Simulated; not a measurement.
# Bands by layer and vacuum level of monolayer Hf3Te2

How far below the vacuum do the levels of monolayer Hf3Te2 lie, and where along the normal do they sit?

Main program and level: unnamed code; DFT, PBEsol, plane-wave PAW, default files, scalar-relativistic, in the first sound run; inputs show where later runs differ.

## 1. The starting structure

It takes space group I4/mmm (No. 139, tetragonal). Conventional cell: a = 3.684 Å, b = 3.684 Å, c = 18.717 Å, α = 90.00°, β = 90.00°, γ = 90.00°. Nearest to Hf lie 2 Te at 3.04 Å and 8 Hf at 3.13 Å. Nearest to Hf lie 4 Te at 2.92 Å and 4 Hf at 3.13 Å. Te has 5 Hf at 2.92 to 3.04 Å nearest. Farther neighbours and most contacts between anions are not listed.

## 2. The crystal that the slab is cut from

The crystal itself, as given and without relaxation, is the reference for what the surface changes.

File input.yaml:

```yaml
crystal:
  lattice:
    - [-1.8418260314, 1.8418260314, 9.3584356443]
    - [1.8418260314, -1.8418260314, 9.3584356443]
    - [1.8418260314, 1.8418260314, -9.3584356443]
  atoms:
    - { symbol: Hf, position: [0.5, 0.5, 0.0] }
    - { symbol: Hf, position: [0.0924054, 0.0924054, 0.0] }
    - { symbol: Hf, position: [0.9075946, 0.9075946, 0.0] }
    - { symbol: Te, position: [0.66248323, 0.66248323, 0.0] }
    - { symbol: Te, position: [0.33751677, 0.33751677, 0.0] }
kpoints:
  mp_grid: { grid: [10, 10, 10] }
scf:
  occupations: { method: fermi_dirac, width: 0.05 }
  n_extra_bands: 4
hamiltonian:
  xc: pbesol
  pseudopotentials: { kind: paw }
output:
  forces: true
  stress: true
```

Command:

```console
$ dft run input.yaml --threads 4 --pin off --max-ram 8192MiB --backend cpu --events-out ev --progress --plain --runs-dir out
```

Numbers of over 12 decimals in the logs are rounded to 6 here.

What it wrote:

```text
basis.fft_grid_basis auto: the FFT boxes are laid along the combinations [[1, 0, 1], [0, 1, 1], [0, 0, 1]] of the cell's own vectors, 3.684, 3.684 and 9.714 Å long. The dense box has 25×25×72 points. Along the cell's own vectors, as sized, it would have 72×72×72, 8.29 times as many. Of the 16 symmetry operations that the crystal satisfies within crystal.symmetry.tolerance (time reversal apart; of a slab, those that k [...]
scf.n_extra_bands = 4 over 55 filled bands (N_el = 110.0): the run solves 59 bands
Engine: dft, x86_64-unknown-linux-gnu
Pseudopotentials: kind: paw
Pseudopotential: Hf, paw, valence charge 26, recommended cutoff 420 eV (normal), Hf.paw
Pseudopotential: Te, paw, valence charge 16, recommended cutoff 420 eV (normal), Te.paw
Functional definition: PBEsol
  exchange = pbesol_x
  correlation = pbesol_c
Crystal: 5 atoms, lattice volume = 126.987 Å³
Basis set: ecut = 420 eV, 2499 PW (Γ), FFT grids on a1+a3, a2+a3, a3, exchange–correlation on 50×50×144 points (8 copies of the dense FFT grid, shifted against one another)
Bands: 59, of which v1, the nominal top of the filled ones, is band 55 counted from 1 (54 counted from 0)
Symmetry: 16 space group operations
Space group: I4/mmm (ITA 139), of the structure as read, at distance tolerance 5.0e-5 Å
k-points: 102 of 1000
Non-local potential: Hf, projectors of the file, l = 0: 3, l = 1: 2, l = 2: 2, l = 3: 3
Non-local potential: Te, projectors of the file, l = 0: 2, l = 1: 2, l = 2: 2, l = 3: 2
PAW form: soft (Blöchl's): semilocal exchange-correlation on the pseudo side does not see the compensation charge
PAW frozen core: Hf, regenerated for the run's functional, and the local potential with it (the file was generated under x = pbe(κ = 0.804, μ = 0.219515), c = pbe(β = 0.066725))
PAW frozen core: Te, regenerated for the run's functional, and the local potential with it (the file was generated under x = pbe(κ = 0.804, μ = 0.219515), c = pbe(β = 0.066725))
PAW one-centre angular grid: Hf, 590 points (default); XC on 64 Gauss nodes
PAW one-centre angular grid: Te, 590 points (default); XC on 64 Gauss nodes
Initial density: superposition of atomic densities (neutral atoms: chi_scale 0, normalization atom), corrected by the library's trained network
Initial wavefunctions: pseudopotential atomic-orbital guess
Functional: x = pbesol(κ = 0.804, μ = 0.123457), c = pbesol(β = 0.046)
SCF iter   1: F=—  HF=-60600.251327 eV  |F-HF|=—  |Δ(HF+E_count)|=         —  Δρ=5.09e-3  dr2=1.97e-1  ethr=1.77e-3  ⟨swp⟩=6.0  Hψ=21060  notcnv=0
preconditioner: auto → LDOS  [metal: Δε(μ)=0.057 eV  Ē_g=15.052 eV  σ=0.050 eV  W_gap=0.27  n_scr=42 (ndim 8)  ℏωp=30.2 eV  f_vac=0.073  D(μ)=2.33/eV (n_scr^D=12)  β→1.0]
SCF iter   2: F=—  HF=-60600.244709 eV  |F-HF|=—  |Δ(HF+E_count)|=   6.62e-3  Δρ=3.50e-3  dr2=1.38e-1  ethr=1.79e-4  ⟨swp⟩=3.0  Hψ=9079  notcnv=0
SCF iter   3: F=—  HF=-60600.227791 eV  |F-HF|=—  |Δ(HF+E_count)|=   1.69e-2  Δρ=7.80e-4  dr2=1.98e-3  ethr=1.25e-4  ⟨swp⟩=2.6  Hψ=7578  notcnv=0
SCF iter   4: F=—  HF=-60600.227548 eV  |F-HF|=—  |Δ(HF+E_count)|=   2.43e-4  Δρ=4.69e-4  dr2=2.46e-4  ethr=1.80e-6  ⟨swp⟩=2.0  Hψ=11441  notcnv=0
SCF iter   5: F=—  HF=-60600.227285 eV  |F-HF|=—  |Δ(HF+E_count)|=   2.63e-4  Δρ=1.13e-4  dr2=2.18e-5  ethr=2.24e-7  ⟨swp⟩=2.0  Hψ=11633  notcnv=0
SCF iter   6: F=—  HF=-60600.227273 eV  |F-HF|=—  |Δ(HF+E_count)|=   1.19e-5  Δρ=4.08e-5  dr2=1.32e-6  ethr=1.98e-8  ⟨swp⟩=2.2  Hψ=7866  notcnv=0
SCF iter   7: F=—  HF=-60600.227273 eV  |F-HF|=—  |Δ(HF+E_count)|=   1.10e-7  Δρ=1.30e-5  dr2=1.61e-7  ethr=1.20e-9  ⟨swp⟩=2.0  Hψ=10953  notcnv=0
SCF iter   8: F=-60600.227273 eV  HF=-60600.227273 eV  |F-HF|=1.21e-8  |Δ(HF+E_count)|=   2.83e-8  Δρ=2.81e-6  dr2=5.45e-9  ethr=9.09e-11  ⟨swp⟩=4.9  Hψ=22923  notcnv=0
SCF 1 converged in 8 iterations: F = -60600.227273 eV  dr2 = 5.45e-9
  greatest PAW one-centre occupation: 0.998 electrons in one spin orbital (limit 2), on the Te atom at site 4 (counted from 0), in its partial waves of l = 2
SCF converged after 8 iterations
Free energy (F): -60600.227273 eV
Harris-Foulkes:  -60600.227273 eV  (|F-HF|=1.21e-8)
Internal energy: -60600.207099 eV  (E = F + TS)
E sigma→0 (E₀):  -60600.217186 eV
Entropy (-TS):   -0.020174 eV (-4.035 meV/atom)
Fermi energy:    15.321111 eV
--- Per-component energies (eV) ---
  E_band       = -574.976200
  E_kinetic    = 1634.049236
  E_local      = -23969.495874  (includes V_loc(G=0)·N_el)
  E_nonlocal   = -4332.149419
  E_hartree    = 11798.689819
  E_xc         = -1140.219677
  E_vxc        = -1006.960847  (∫ρ·V_xc dr)
  E_paw        = -29589.654699  (= ΣΔE_a)
  E_vpaw       = 3502.198858  (= ΣTr[D̂ρ^β])
  E_aug_tail   = -0.000373  (compensation charges beyond the density's cutoff)
  E_ewald      = -15005.929017
  E_core_change = 4.502905  (= ΣΔE_core)
  E_smearing   = -0.020174  (= −TS)
  E_closure    = -0.000000  (closes the sum)
  Σ components = -60600.227273   (vs F -60600.227273, Δ=0.00e0)
--- Forces (eV/Å), atoms counted from 1 ---
  atom   1  Hf     0.00000000     0.00000000     0.00000000
  atom   2  Hf     0.00000000     0.00000000    -0.22988207
  atom   3  Hf     0.00000000     0.00000000     0.22988207
  atom   4  Te     0.00000000    -0.00000000    -0.04587802
  atom   5  Te    -0.00000000    -0.00000000     0.04587802
  max |Σ_I F_I| component: 7.63e-17 eV/Å
--- Stress (GPa, compression-positive) ---
       -2.051120       0.000000       0.000000
        0.000000      -2.051120       0.000000
        0.000000       0.000000      -2.777922
  P = ⅓ Tr σ = -2.2934 GPa (-22.934 kbar)
```

Elapsed: 3.4 s, on 4 threads of AMD EPYC 9B45 (Zen 5), shared host; peak memory 0.89 GiB; 13 s of CPU time.

Numbers from this step:

```
free energy             : -60600.2273 eV
energy at zero smearing : -60600.2172 eV
smearing term TS        : 0.02017 eV
Fermi energy            : 15.32 eV
symmetry operations     : 16
pressure                : -2.293 GPa
```

Forces of up to 0.23 eV/Å remain, so this geometry is not at rest at this level. At -2.3 GPa the cell is away from the equilibrium volume of this level: left free, it would shrink.

## 3. Relaxing the atoms

System of this step: Hf3Te2. The cell holds 5 atoms: 2 Te and 3 Hf. Cell: a = 3.684 Å, b = 3.684 Å, c = 21.082 Å, α = 90.0°, β = 90.0°, γ = 90.0°. It derives from Hf3Te2. How the cell was made: sheets cut from a layered crystal; 1 sheet. Regions: L1, 1 atom (1 Te); L2, 1 atom (1 Hf); L3, 1 atom (1 Hf); rest, 2 atoms (1 Hf and 1 Te). Vacuum lies along c.

The cut or typed positions aren't at rest, and spectra shift with geometry, so the relaxation comes first. A dispersion term is on.

File input.yaml:

```yaml
crystal:
  lattice:
    - [3.683652063, 0.0, 0.0]
    - [0.0, 3.683652063, 0.0]
    - [0.0, 0.0, 21.0823554049]
  atoms:
    - { symbol: Te, position: [0.0, 0.0, 0.644252274] }
    - { symbol: Hf, position: [0.5, 0.5, 0.582037322] }
    - { symbol: Hf, position: [0.0, 0.0, 0.5] }
    - { symbol: Hf, position: [0.5, 0.5, 0.417962678] }
    - { symbol: Te, position: [0.0, 0.0, 0.355747726] }
kpoints:
  mp_grid: { grid: [8, 8, 1] }
scf:
  occupations: { method: fermi_dirac, width: 0.05 }
  n_extra_bands: 8
hamiltonian:
  xc: pbesol
  pseudopotentials: { kind: paw }
  dispersion: d3bj
output:
  forces: true
  write_potential: true
  volumetric_format: []
relax:
  f_tol: 0.03
  max_steps: 45
  cell: { fix: [c, alpha, beta] }
```

What it wrote:

```text
[...]
Crystal: 5 atoms, lattice volume = 286.073 Å³
Basis set: ecut = 420 eV, 5607 PW (Γ), exchange–correlation on 50×50×288 points (8 copies of the dense FFT grid, shifted against one another)
Bands: 63, of which v1, the nominal top of the filled ones, is band 55 counted from 1 (54 counted from 0)
Symmetry: 16 space group operations
[...]
k-points: 15 of 64
[...]
SCF iter   1: F=—  HF=-60601.912148 eV  |F-HF|=—  |Δ(HF+E_count)|=         —  Δρ=3.31e-3  dr2=1.46e-1  ethr=1.77e-3  ⟨swp⟩=7.7  Hψ=3510  notcnv=0  defer=2
[...]
SCF iter   8: F=-60601.892725 eV  HF=-60601.892725 eV  |F-HF|=3.39e-8  |Δ(HF+E_count)|=   9.26e-8  Δρ=3.49e-6  dr2=3.17e-8  ethr=9.09e-11  ⟨swp⟩=9.9  Hψ=7204  notcnv=0
SCF 1 converged in 8 iterations: F = -60601.892725 eV  dr2 = 3.17e-8
[...]
relax step   1: F+E_penalty+E_count = -60601.89272492 eV  Δ(F+E_penalty+E_count) = +0.000e0 eV  max|allowed force component| = 2.632e-1 eV/Å  Δτ_max = 0.0000 Å  P = -1.803 GPa  Ω = 286.073 Å³  fix = [c, alpha, beta]  reactions: c -1.416 GPa  (8 SCF iters, dr2 threshold 1.00e-7 eV, accepted)
Crystal: 5 atoms, lattice volume = 266.553 Å³
Basis set: ecut = 420 eV, 5203 PW (Γ), exchange–correlation on 50×50×288 points (8 copies of the dense FFT grid, shifted against one another)
[...]
iter 1 solved again at ethr=2.14e-3 eV; its pass at ethr=3.10e-3 eV (dr2=2.35e0 eV) is discarded
[...]
SCF iter   8: F=-60601.645208 eV  HF=-60601.645208 eV  |F-HF|=2.87e-7  |Δ(HF+E_count)|=   3.23e-6  Δρ=1.18e-5  dr2=3.18e-7  ethr=4.55e-10  ⟨swp⟩=9.7  Hψ=8685  notcnv=0
SCF 2 converged in 8 iterations: F = -60601.645208 eV  dr2 = 3.18e-7
relax step   2: F+E_penalty+E_count = -60601.64520847 eV  Δ(F+E_penalty+E_count) = +2.475e-1 eV  max|allowed force component| = 1.090e0 eV/Å  Δτ_max = 0.1857 Å  P = +3.855 GPa  Ω = 266.553 Å³  energy of the carried Pulay correction = +2.044e-3 eV  fix = [c, alpha, beta]  (8 SCF iters, dr2 threshold 5.00e-7 eV, rejected (line search))
Crystal: 5 atoms, lattice volume = 277.537 Å³
Basis set: ecut = 420 eV, 5391 PW (Γ), exchange–correlation on 50×50×288 points (8 copies of the dense FFT grid, shifted against one another)
[...]
SCF iter  12: F=-60601.967736 eV  HF=-60601.967736 eV  |F-HF|=1.60e-10  |Δ(HF+E_count)|=  5.53e-10  Δρ=7.66e-8  dr2=1.38e-11  ethr=1.00e-12  ⟨swp⟩=7.0  Hψ=5200  notcnv=0
SCF 3 converged in 12 iterations: F = -60601.967736 eV  dr2 = 1.38e-11
relax step   3: F+E_penalty+E_count = -60601.96773626 eV  Δ(F+E_penalty+E_count) = -7.501e-2 eV  max|allowed force component| = 8.589e-2 eV/Å  Δτ_max = 0.0342 Å  P = -0.236 GPa  Ω = 277.537 Å³  energy of the carried Pulay correction = +8.762e-4 eV  fix = [c, alpha, beta]  reactions: c -0.342 GPa  (12 SCF iters, accepted)
[...]
relax step   4: F+E_penalty+E_count = -60601.96894149 eV  Δ(F+E_penalty+E_count) = -1.205e-3 eV  max|allowed force component| = 4.448e-2 eV/Å  Δτ_max = 0.0204 Å  P = +0.026 GPa  Ω = 277.447 Å³  energy of the carried Pulay correction = +8.856e-4 eV  fix = [c, alpha, beta]  reactions: c +0.078 GPa  (6 SCF iters, dr2 threshold 4.61e-7 eV, accepted)
[...]
relax step   5: F+E_penalty+E_count = -60601.96926960 eV  Δ(F+E_penalty+E_count) = -3.281e-4 eV  max|allowed force component| = 3.067e-3 eV/Å  Δτ_max = 0.0066 Å  P = -0.004 GPa  Ω = 277.176 Å³  energy of the carried Pulay correction = +9.139e-4 eV  fix = [c, alpha, beta]  reactions: c -0.023 GPa  (5 SCF iters, dr2 threshold 1.24e-7 eV, accepted)
[...]
SCF iter   6: F=-60601.968337 eV  HF=-60601.968337 eV  |F-HF|=7.28e-12  |Δ(HF+E_count)|=   1.85e-9  Δρ=9.27e-8  dr2=2.09e-11  ethr=1.00e-12  ⟨swp⟩=9.3  Hψ=5976  notcnv=0
SCF 6 converged in 6 iterations: F = -60601.968337 eV  dr2 = 2.09e-11
relax step   6: F+E_penalty+E_count = -60601.96833698 eV  Δ(F+E_penalty+E_count) = +9.326e-4 eV  max|allowed force component| = 3.119e-3 eV/Å  Δτ_max = 0.0000 Å  P = -0.004 GPa  Ω = 277.176 Å³  fix = [c, alpha, beta]  reactions: c -0.022 GPa  stress off target by 5.26e-3 GPa on what of the cell is left free  SCF on the basis re-selected at this cell (its energy is not comparable with the rows above)  (6 SCF iters)
basis re-selected at this cell: Δ(F+E_penalty+E_count) = +9.326e-4 eV, ΔP = +0.000 GPa vs the last step (what re-selecting the basis moved, of the pressure what is left beyond the Pulay correction that the steps carried, after the strain that the cell walked since its last selection, with what the two solves' SCF thresholds leave and, on support functions, any second-order correction that the steps lacked; it is no m [...]
WARN: The output density's exchange-correlation potential varies sharply where the density is thin. Do not read a vacuum level from v_tot or v_xc, or from such a field of the output density. On a cell that repeats whose density bears no net charge and no dipole along the vacuum's axis use v_es (v_loc + v_h of the components); under efield.dipole_correction with no amplitude use v_es + v_field, which holds any externa [...]
SCF converged after 6 iterations
Free energy (F): -60601.968337 eV
[...]
Internal energy: -60601.945060 eV  (E = F + TS)
E sigma→0 (E₀):  -60601.956699 eV
Entropy (-TS):   -0.023277 eV (-4.655 meV/atom)
Fermi energy:    4.774015 eV
[...]
--- Forces (eV/Å), atoms counted from 1 ---
  atom   1  Te     0.00000000     0.00000000     0.00046079
  atom   2  Hf     0.00000000     0.00000000    -0.00311906
  atom   3  Hf     0.00000000     0.00000000     0.00000000
  atom   4  Hf     0.00000000     0.00000000     0.00311906
  atom   5  Te     0.00000000     0.00000000    -0.00046079
  max |Σ_I F_I| component: 5.42e-20 eV/Å
--- Stress (GPa, compression-positive) ---
        0.005258       0.000000       0.000000
        0.000000       0.005258       0.000000
        0.000000       0.000000      -0.022400
  P = ⅓ Tr σ = -0.0040 GPa (-0.040 kbar)
--- Band table (eV; the first three rows and the last of 15) ---
  k-point 0: bands = [... 51 lower, 3.4410, 3.4410, 3.7624, 6.0634, 6.1374, 6.1374, 6.4258, 6.9516, ... 4 higher]
  k-point 1: bands = [... 51 lower, 3.3052, 3.3506, 4.3600, 5.7252, 5.9787, 6.0152, 6.3007, 6.8207, ... 4 higher]
  k-point 2: bands = [... 51 lower, 3.1350, 3.6612, 4.5555, 5.3599, 5.6854, 5.7872, 6.1551, 6.6882, ... 4 higher]
  k-point 14: bands = [... 51 lower, 2.4380, 4.1719, 4.1719, 4.6973, 4.6973, 5.7851, 6.8333, 8.1948, ... 4 higher]
--- Relaxed structure (5 steps of the walk, 4 accepted, 1 SCFs on fresh bases) ---
  F+E_penalty+E_count = -60601.96833698 eV   max|allowed force component| = 3.119e-3 eV/Å   (the final SCF, on the basis selected at the relaxed cell)
  cell:  # Å, volume = 277.1761 Å³
    - [3.625921, 0, 0.0]
    - [0, 3.625921, 0.0]
    - [0.0, 0.0, 21.0823554049]
  atoms:
    - { symbol: Te, position: [0, 0, 0.642860] }
    - { symbol: Hf, position: [0.5, 0.5, 0.580090] }
    - { symbol: Hf, position: [0, 0, 0.5] }
    - { symbol: Hf, position: [0.5, 0.5, 0.419910] }
    - { symbol: Te, position: [0, 0, 0.357140] }
```

Wall time 8.7 s (4 threads); peak memory 0.94 GiB.

Relaxation path:

| step | energy less that of the first step (eV) | largest force component (eV/Å) | pressure (GPa) | volume (Å³) |
| --- | --- | --- | --- | --- |
| 1 | 0.0000 | 0.2632 | -1.80 | 286.07 |
| 2 | 0.2475 | 1.0900 | 3.86 | 266.55 |
| 3 | -0.0750 | 0.0859 | -0.24 | 277.54 |
| 4 | -0.0762 | 0.0445 | 0.03 | 277.45 |
| 5 | -0.0765 | 0.0031 | 0.00 | 277.18 |
| 6* | -0.0756 | 0.0031 | 0.00 | 277.18 |

Relaxation steps marked * repeat the geometry before them on a plane-wave basis chosen anew for their cell, so energy and pressure can jump there. Relaxation step 2 was tried and not accepted.

Forces are held to the 16 operations that the run works with; a distortion that breaks them can't arise in this run.

| cell as run | before | after | change |
| --- | --- | --- | --- |
| a (Å) | 3.684 | 3.626 | -1.6 % |
| b (Å) | 3.684 | 3.626 | -1.6 % |

The atoms that moved most (Å, along periodic axes as changes of fractional coordinates times the final cell, across vacuum about the mean position):

| atom | dx | dy | dz | length |
| --- | --- | --- | --- | --- |
| Hf2 | 0.000 | 0.000 | -0.041 | 0.041 |
| Hf4 | 0.000 | 0.000 | 0.041 | 0.041 |
| Te1 | 0.000 | 0.000 | -0.029 | 0.029 |
| Te5 | 0.000 | 0.000 | 0.029 | 0.029 |

The relaxed structure:

```xyz
5
Lattice="3.6259 0.0000 0.0000 0.0000 3.6259 0.0000 0.0000 0.0000 21.0824" Properties=species:S:1:pos:R:3
Te    0.0000    0.0000   13.5530
Hf    1.8130    1.8130   12.2297
Hf    0.0000    0.0000   10.5412
Hf    1.8130    1.8130    8.8527
Te    0.0000    0.0000    7.5293
```

This step gave:

```yaml
free_energy: -60601.9683 eV
energy_at_zero_smearing: -60601.9567 eV
smearing_term_ts: 0.02328 eV
fermi_energy: 4.774 eV
pressure: -0.003961 GPa
work_function_upper_face: 4.058 eV
work_function_lower_face: 4.058 eV
```

The relaxation ends with a largest force component of 0.0031 eV/Å.

(Part 1 of 4 ends here.)

[Logs are printed without paths, hosts, clocks, repeated set-up lines and the standing remarks that a program may print on its own settings, such as how far it seeks lower states.]

[Hosts, paths, dates, database ids (printed as entryN), source tags and the programs' standing remarks are cut or masked in the printed files.]

[Maps of the electrostatic potential energy from the program leave out the sawtooth potential of an applied field or a dipole correction, so their vacuum need not be flat; work functions include it.]
